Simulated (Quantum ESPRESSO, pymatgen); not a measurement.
# PbO (Litharge): is the PBE cell converged?, part 2 of 2

A determination of PbO (Litharge) (doi:10.1016/0022-4596(85)90197-5, 1985; from the Crystallography Open Database) has the symmetry P4/nmm by its coordinates and, in the standard setting, a = 3.9744 Å, c = 5.0220 Å, at 295 K. Of 3 other database entries left by a screen for date, conditions and known doubts (one for each paper, copies merged, outliers from papers on other subjects dropped), 2 agree within 0.3 % on the edges; their volumes differ by -1.0 to +0.1 %. The database also has entries of this formula in Pbcm, which weren't examined. The runs start from another database entry of the same phase, not among these (a = 3.9777 Å, c = 5.0259 Å). The calculations give a static lattice, without the thermal and zero-point expansion that the measured cell holds, so a cell somewhat smaller than measured can be the better one. The base settings aren't converged: a higher cutoff moves the PBE volume by +2.5 %. Before PBE is judged against this, how far do numerical settings move its result?

Plane-wave DFT relaxations.

So far. Step 3 (PBE, k-mesh 4×4×3): PBE, k-mesh 4×4×3: volume error +11.9 %, against +11.8 % for PBE; the edges move by 0.16 % at most. Step 4 (PBE, cutoff 735 eV): PBE, cutoff 735 eV: volume error +14.5 %, against +11.8 % for PBE; the edges move by 2.77 % at most.

### 5. PBE, k-mesh 5×5×4

Level of this step: DFT, PBE, plane waves, GBRV 1.5 ultrasoft potentials, scalar-relativistic, no spin, cell and ions relaxed at zero pressure, no thermal or zero-point expansion (Quantum ESPRESSO).

This run takes the base input with another k-mesh, to see whether the cell has converged in Brillouin-zone sampling.

File pw.in:

```
&control
  calculation = 'vc-relax'
  pseudo_dir = './'
  outdir = './tmp'
  disk_io = 'none'
  tstress = .true.
  tprnfor = .true.
  forc_conv_thr = 3.89e-04
  etot_conv_thr = 1.0e-4
  nstep = 60
/
&system
  ibrav = 0
  nat = 4
  ntyp = 2
  ecutwfc = 40
  ecutrho = 240
  occupations = 'smearing'
  smearing = 'fd'
  degauss = 0.00367
/
&electrons
  conv_thr = 2.0e-08
  mixing_beta = 0.4
  electron_maxstep = 120
/
&ions
/
&cell
  press_conv_thr = 0.15
/
ATOMIC_SPECIES
  Pb 207.200 pb_pbe_v1.uspp.F.UPF
  O 15.999 o_pbe_v1.2.uspp.F.UPF
CELL_PARAMETERS angstrom
  3.97768778 0.00000000 0.00000000
  0.00000000 3.97768778 0.00000000
  0.00000000 0.00000000 5.02590000
ATOMIC_POSITIONS crystal
  Pb 0.00000000 0.50000000 0.76550000
  Pb 0.50000000 0.00000000 0.23450000
  O 0.50000000 0.50000000 0.00000000
  O 0.00000000 0.00000000 0.00000000
K_POINTS automatic
  5 5 4 0 0 0
```

Started as:

```
OMP_NUM_THREADS=1 mpirun -n 4 pw.x -nk 4 -in pw.in > pw.x.log
```

Log:

```text
[banner, memory and clock lines left out]
Program PWSCF v.7.5 starts

          URL

     Message from routine setup:
     using ibrav=0 with symmetry is DISCOURAGED, use correct ibrav instead

     G-vector sticks info

     bravais-lattice index     =            0
     lattice parameter (alat)  =       7.5167  a.u.
     unit-cell volume          =     536.6261 (a.u.)^3
     number of atoms/cell      =            4
[...]
Computing stress (Cartesian axis) and pressure

     negative rho (up, down):  3.176E-02 0.000E+00
          total   stress  (Ry/bohr**3)                   (kbar)     P=        1.94
[...]
0.00000000   0.00000816   0.00000000            0.00        1.20        0.00
   0.00000000   0.00000000   0.00002317            0.00        0.00        3.41

     Message from routine punch:
     Nothing written, as per user request (disk_io='none')

     [... timings left out ...]
[key lines of the parts left out:]
!    total energy              =    -392.94797169 Ry
the Fermi energy is     8.2291 ev
convergence has been achieved in  16 iterations
```

Elapsed: 92 s, on 4 MPI ranks of Arm Neoverse V1, shared host; peak memory 0.39 GiB; 6.1 min of CPU time.

Conventional cell: a = 4.0565 Å (+2.07 %), c = 5.3879 Å (+7.29 %); volume 22.165 Å³ an atom.

The last calculation, on a fresh basis, leaves +0.19 GPa. That residue limits the comparison, and a cutoff test may show a larger error.

PBE, k-mesh 5×5×4: volume error +11.8 %, against +11.8 % for PBE; the edges move by 0.01 % at most.

### 6. PBE, k-mesh 9×9×8

This run takes the base input with another k-mesh, to see whether the cell has converged in Brillouin-zone sampling.

pw.in, as its differences from that of step 5:

```diff
@@ -44,2 +44,2 @@
 K_POINTS automatic
-  5 5 4 0 0 0
+  9 9 8 0 0 0
```

Log:

```text
[banner, memory and clock lines left out]
Program PWSCF v.7.5 starts

          URL

     Message from routine setup:
     using ibrav=0 with symmetry is DISCOURAGED, use correct ibrav instead

     G-vector sticks info

     bravais-lattice index     =            0
     lattice parameter (alat)  =       7.5167  a.u.
     unit-cell volume          =     536.6261 (a.u.)^3
     number of atoms/cell      =            4
[...]
Computing stress (Cartesian axis) and pressure

     negative rho (up, down):  3.178E-02 0.000E+00
          total   stress  (Ry/bohr**3)                   (kbar)     P=        1.91
[...]
0.00000000   0.00000790   0.00000000            0.00        1.16        0.00
   0.00000000   0.00000000   0.00002310            0.00        0.00        3.40

     Message from routine punch:
     Nothing written, as per user request (disk_io='none')

     [... timings left out ...]
[key lines of the parts left out:]
!    total energy              =    -392.94797195 Ry
the Fermi energy is     8.2143 ev
convergence has been achieved in  20 iterations
```

It took 4.8 min on 4 MPI ranks; peak memory 0.45 GiB.

Conventional cell: a = 4.0567 Å (+2.07 %), c = 5.3866 Å (+7.26 %); volume 22.161 Å³ an atom.

The last calculation, on a fresh basis, leaves +0.19 GPa. That residue limits the comparison, and a cutoff test may show a larger error.

PBE, k-mesh 9×9×8: volume error +11.7 %, against +11.8 % for PBE; the edges move by 0.01 % at most.

### 7. PBE, k-mesh 1×1×1

The next run changes the settings shown in the input.

pw.in, as its differences from that of step 6:

```diff
@@ -9,3 +9,3 @@
   etot_conv_thr = 1.0e-4
-  nstep = 60
+  nstep = 30
 /
@@ -44,2 +44,2 @@
 K_POINTS automatic
-  9 9 8 0 0 0
+  1 1 1 0 0 0
```

Log:

```text
[banner, memory and clock lines left out]
Program PWSCF v.7.5 starts

          URL

     Message from routine setup:
     using ibrav=0 with symmetry is DISCOURAGED, use correct ibrav instead

     Message from routine divide_et_impera:
     suboptimal parallelization: some nodes have no k-points

     G-vector sticks info

     bravais-lattice index     =            0
     lattice parameter (alat)  =       7.5167  a.u.
     unit-cell volume          =     536.6261 (a.u.)^3
     number of atoms/cell      =            4
     number of atomic types    =            2
     number of electrons       =        40.00
     number of Kohn-Sham states=           24
     kinetic-energy cutoff     =      40.0000  Ry
     charge density cutoff     =     240.0000  Ry
     scf convergence threshold =      2.0E-08
     mixing beta               =       0.4000
     number of iterations used =            8  plain     mixing
     energy convergence thresh.=      1.0E-04
     force convergence thresh. =      3.9E-04
     press convergence thresh. =      1.5E-01
     Exchange-correlation= SLA  PW   PBE  PBE
                           (   1   4   3   4   0   0   0)
     nstep                     =           30

     celldm(1)=   7.516741  celldm(2)=   0.000000  celldm(3)=   0.000000
     celldm(4)=   0.000000  celldm(5)=   0.000000  celldm(6)=   0.000000

     crystal axes: (cart. coord. in units of alat)
               a(1) = (   1.000000   0.000000   0.000000 )
               a(2) = (   0.000000   1.000000   0.000000 )
               a(3) = (   0.000000   0.000000   1.263523 )

     reciprocal axes: (cart. coord. in units 2 pi/alat)
               b(1) = (  1.000000  0.000000  0.000000 )
               b(2) = (  0.000000  1.000000  0.000000 )
               b(3) = (  0.000000  0.000000  0.791438 )

     PseudoPot. # 1 for Pb read from file:
     ./pb_pbe_v1.uspp.F.UPF
     Pseudo is Ultrasoft + core correction, Zval = 14.0
     Generated by new atomic code, or converted to UPF format
     Using radial grid of  899 points,  6 beta functions with:
                l(1) =   0
                l(2) =   0
                l(3) =   1
[...]
Q(r) pseudized with  6 coefficients,  rinner =    1.000   1.000   1.000
                                                       1.000   1.000

     PseudoPot. # 2 for O  read from file:
     ./o_pbe_v1.2.uspp.F.UPF
     Pseudo is Ultrasoft + core correction, Zval =  6.0
     Generated by new atomic code, or converted to UPF format
     Using radial grid of  737 points,  5 beta functions with:
[...]
l(4) =   1
                l(5) =   2
     Q(r) pseudized with  8 coefficients,  rinner =    0.900   0.900   0.900
                                                       0.900   0.900

[...]
Computing stress (Cartesian axis) and pressure

[...]
total   stress  (Ry/bohr**3)                   (kbar)     P=        0.02
[...]
0.00000000  -0.00000454   0.00000000            0.00       -0.67        0.00
   0.00000000   0.00000000   0.00000942            0.00        0.00        1.39

     Energy error            =      1.3E-04 Ry
     Gradient error          =      9.7E-04 Ry/Bohr
     Cell gradient error     =      1.4E+00 kbar

     number of scf cycles    =  23
     number of bfgs steps    =  22

     enthalpy           old  =    -393.6861279861 Ry
     enthalpy           new  =    -393.6862591927 Ry

     CASE: enthalpy          _new < enthalpy          _old

     new trust radius        =       0.0131764344 bohr
     new conv_thr            =       0.0000000003 Ry

     new unit-cell volume =    381.96357 a.u.^3 (    56.60116 Ang^3 )
     density =     13.09622 g/cm^3

CELL_PARAMETERS (angstrom)
[...]
0.000000000   4.722106333   0.000000000
   0.000000000   0.000000000   2.538363500

ATOMIC_POSITIONS (crystal)
[...]
O                0.5000000000        0.5000000000       -0.0000000000
O                0.0000000000        0.0000000000        0.0000000000

     Message from routine punch:
     Nothing written, as per user request (disk_io='none')
     NEW-OLD atomic charge density approx. for the potential
     New effective cutoffs (rho, wfc):  912.59  141.45

     Check: negative core charge=   -0.000004

[...]
per-process dynamical memory:    61.3 Mb

     Self-consistent Calculation

[...]
Threshold (ethr) on eigenvalues was too large:
     Diagonalizing with lowered threshold

[...]
total energy              =    -393.68627800 Ry
[...]
iteration #  6     ecut=    40.00 Ry     beta= 0.40
     Davidson diagonalization with overlap
     ethr =  1.21E-11,  avg # of iterations =  6.0

[...]
total energy              =    -393.68627809 Ry
     estimated scf accuracy    <          3.2E-10 Ry

     iteration #  7     ecut=    40.00 Ry     beta= 0.40
     Davidson diagonalization with overlap
     ethr =  8.00E-13,  avg # of iterations =  5.0

     negative rho (up, down):  2.965E-02 0.000E+00

     End of self-consistent calculation
     [... eigenvalues left out ...]
     the Fermi energy is    16.3162 ev

!    total energy              =    -393.68627814 Ry
     estimated scf accuracy    <          8.6E-11 Ry
     smearing contrib. (-TS)   =      -0.00000000 Ry
     internal energy E=F+TS    =    -393.68627814 Ry

     The total energy is F=E-TS. E is the sum of the following terms:
     one-electron contribution =     -37.15932353 Ry
     hartree contribution      =      54.98835508 Ry
     xc contribution           =    -141.86702645 Ry
     ewald contribution        =    -269.64828324 Ry

     convergence has been achieved in   7 iterations

     negative rho (up, down):  2.965E-02 0.000E+00

     Forces acting on atoms (cartesian axes, Ry/au):

[...]
atom    3 type  2   force =     0.00000000    0.00000000    0.00000000
     atom    4 type  2   force =     0.00000000    0.00000000    0.00000000

     Total force =     0.0
```

Wall time 52 s (4 MPI ranks); peak memory 0.33 GiB.

The run finished. A setting was moved off its sound value on purpose, so it serves as a test and not as the result.

The fault put into the input: one k-point (grid = [1, 1, 1]).

Cell at the end: a = 4.722 Å, c = 2.538 Å, against 4.057, 5.387 Å for PBE. The structure has also changed, to P4/mmm.

So few k-points sample the bands at unrepresentative places. The cure is a mesh converged for this cell size.

### 8. All runs together

```
               run  Δa (%)  Δc (%)     c/a  ΔV (%)  largest atom shift from the start (Å)  wall time
               PBE   +2.07   +7.27  1.3280   +11.8                                  0.078    2.7 min
 PBE, k-mesh 4×4×3   +2.07   +7.45  1.3302   +11.9                                  0.080       65 s
PBE, cutoff 735 eV   +1.93  +10.24  1.3666   +14.5                                  0.109    5.2 min
 PBE, k-mesh 5×5×4   +2.07   +7.29  1.3282   +11.8                                  0.078       92 s
 PBE, k-mesh 9×9×8   +2.07   +7.26  1.3278   +11.7                                  0.078    4.8 min
```

The measured c/a is 1.2636. Shifts are changes of fractional coordinates times the final cell. Quantum ESPRESSO times are on 4 MPI ranks of Arm Neoverse V1, shared host.

### 9. Outcome

| Property | Result |
| --- | --- |
| measured volume | 19.832 Å³ an atom |
| PBE, base settings | 22.163 Å³ an atom (+11.8 %) |
| range over the runs of the table | +11.7 to +14.5 % |

What this shows: Among the runs of the table, settings move the PBE volume by 2.8 points at most (PBE, cutoff 735 eV) and single edges by 2.97 %, against a volume error of +11.8 % in the base run. A denser mesh and a higher cutoff move no edge by more than 2.97 %, so the base run isn't converged beyond that, and a plateau wasn't shown. Most of the error sits on the c edge (+7.3 %), as expected where weak forces hold that direction and the level has no dispersion term. Thermal and zero-point motion add to the measured volume, from a few tenths of a percent in stiff or open networks to a few percent in soft salts, soft metals and crystals of the lightest elements. A static lattice lacks it, so the fair target lies below the measured volume, by an amount that wasn't calculated. The other entries differ from the reference by up to 1.0 % in volume. The structure is made of layers or chains that weak forces hold together. Along that direction a level without dispersion stops on a nearly flat energy surface, so its cell there is poorly defined and sensitive to settings. No run shown here has spin-orbit coupling, which can matter for elements this heavy. The series held 9 more runs that this account leaves out, of which 1 used unsound settings on purpose. Their results may lie outside the ranges given here.

[Logs are printed without paths, hosts, clocks, repeated set-up lines and the standing remarks that a program may print on its own settings, such as how far it seeks lower states.]

[Hosts, paths, dates, database ids (printed as entryN), source tags and the programs' standing remarks are cut or masked in the printed files.]

[Quantum ESPRESSO's closing line is left out.]
